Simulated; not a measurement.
## CeO2 (Fm-3m): vibrational entropy S against temperature, fitted and tested on a withheld row

System: CeO2 (Fm-3m), 1 Ce and 2 O in the cell. Cell as run: a = 3.869, b = 3.869, c = 3.869 Å, angles 60.0, 60.0, 60.0°, 3 atoms. From the study “CeO2 (Fm-3m): phonons and vibrational spectra”.

Method: DFT PBE+U, scalar-relativistic, plane waves, PAW. Settings shared by all rows: cutoff 420 eV, 8×8×8 k-mesh, 4×4×4 q-mesh, fixed occupations, U eff Ce: 5.0 eV, Hubbard terms Ce f U_eff 5 eV. The program's warnings: phonon interpolation lacks quadrupole term. Without the field, the optical modes at Γ span 259 to 431 cm⁻¹. With the macroscopic field of the longitudinal modes the top of the zone-centre spectrum lies at 532 cm⁻¹, against 431 cm⁻¹ without it. Spin-orbit coupling is left out, which can matter for the heavy elements here. These are harmonic frequencies at zero temperature: anharmonic shifts, linewidths and thermal expansion are left out.

Harmonic thermodynamic functions per atom, from the density of states. Interpolated from a 4×4×4 q mesh.

The table, with one value held back:

| temperature (K) | vibrational entropy S (J/mol-atom/K) |
| --- | --- |
| 0 | 0.00 |
| 50 | 1.26 |
| 100 | 5.39 |
| 200 | 14.62 |
| 300 | 22.39 |
| 400 | 28.62 |
| 500 | 33.72 |
| 600 | ? |
| 700 | 41.69 |
| 800 | 44.92 |
| 900 | 47.78 |
| 1000 | 50.36 |

Q: Choose a law, fit it, and give the withheld vibrational entropy S (temperature = 600 K).

**Law.** At high temperature the harmonic entropy is S = 3R [ln(T/θ₀) + 1] + b/T², with kθ₀ the geometric mean of ħω, so S − 3R ln T is a straight line in 1/T² (3R = 24.943 J/(mol K), T in K). Only rows from 300 K up are used. In symbols, S − 3R ln T = c0 + c1 (10⁴/T²), with vibrational entropy S in J/mol-atom/K.

**Fit.** Least squares on 7 rows: the means are 0.0388556 for 10⁴/T² and -121.339 for S − 3R ln T; the sums about the means are Sxx = 0.00819644 and Sxy = 0.167665. So c1 = Sxy/Sxx = 20.4559 and c0 = -121.339 − c1 × 0.0388556 = -122.134.

| temperature (K) | 10⁴/T² | S − 3R ln T | computed | fit | computed − fit |
| --- | --- | --- | --- | --- | --- |
| 300 | 0.11111 | -119.8817 | 22.39 | 22.411 | -0.021 |
| 400 | 0.0625 | -120.8275 | 28.62 | 28.592 | 0.028 |
| 500 | 0.04 | -121.2935 | 33.72 | 33.698 | 0.022 |
| 700 | 0.020408 | -121.7162 | 41.69 | 41.690 | 0.000 |
| 800 | 0.015625 | -121.8169 | 44.92 | 44.923 | -0.003 |
| 900 | 0.012346 | -121.8949 | 47.78 | 47.793 | -0.013 |
| 1000 | 0.01 | -121.9429 | 50.36 | 50.373 | -0.013 |

The intercept is 3R (1 − ln θ₀), so θ₀ = exp(1 − c0/3R) = 364 K, or 253 cm⁻¹.

**Prediction.** At temperature = 600 K, 10⁴/T² = 0.027778, the fit gives S − 3R ln T = -121.5658, so the law predicts 37.995 J/mol-atom/K. The computed value is 38.01 J/mol-atom/K, 0.015 above the prediction (under 0.1 % of it). The row lies between fitted rows, so this is an interpolation.

Run time: 3.6 min on 4 threads of Arm Neoverse V1, shared host (DFPT phonons, PBE+U, CeO2, 3 atoms, k-mesh 8×8×8, cutoff 420 eV, q-mesh 4×4×4).

[Hosts, paths, dates, database ids (printed as entryN), source tags and the programs' standing remarks are cut or masked in the printed files.]
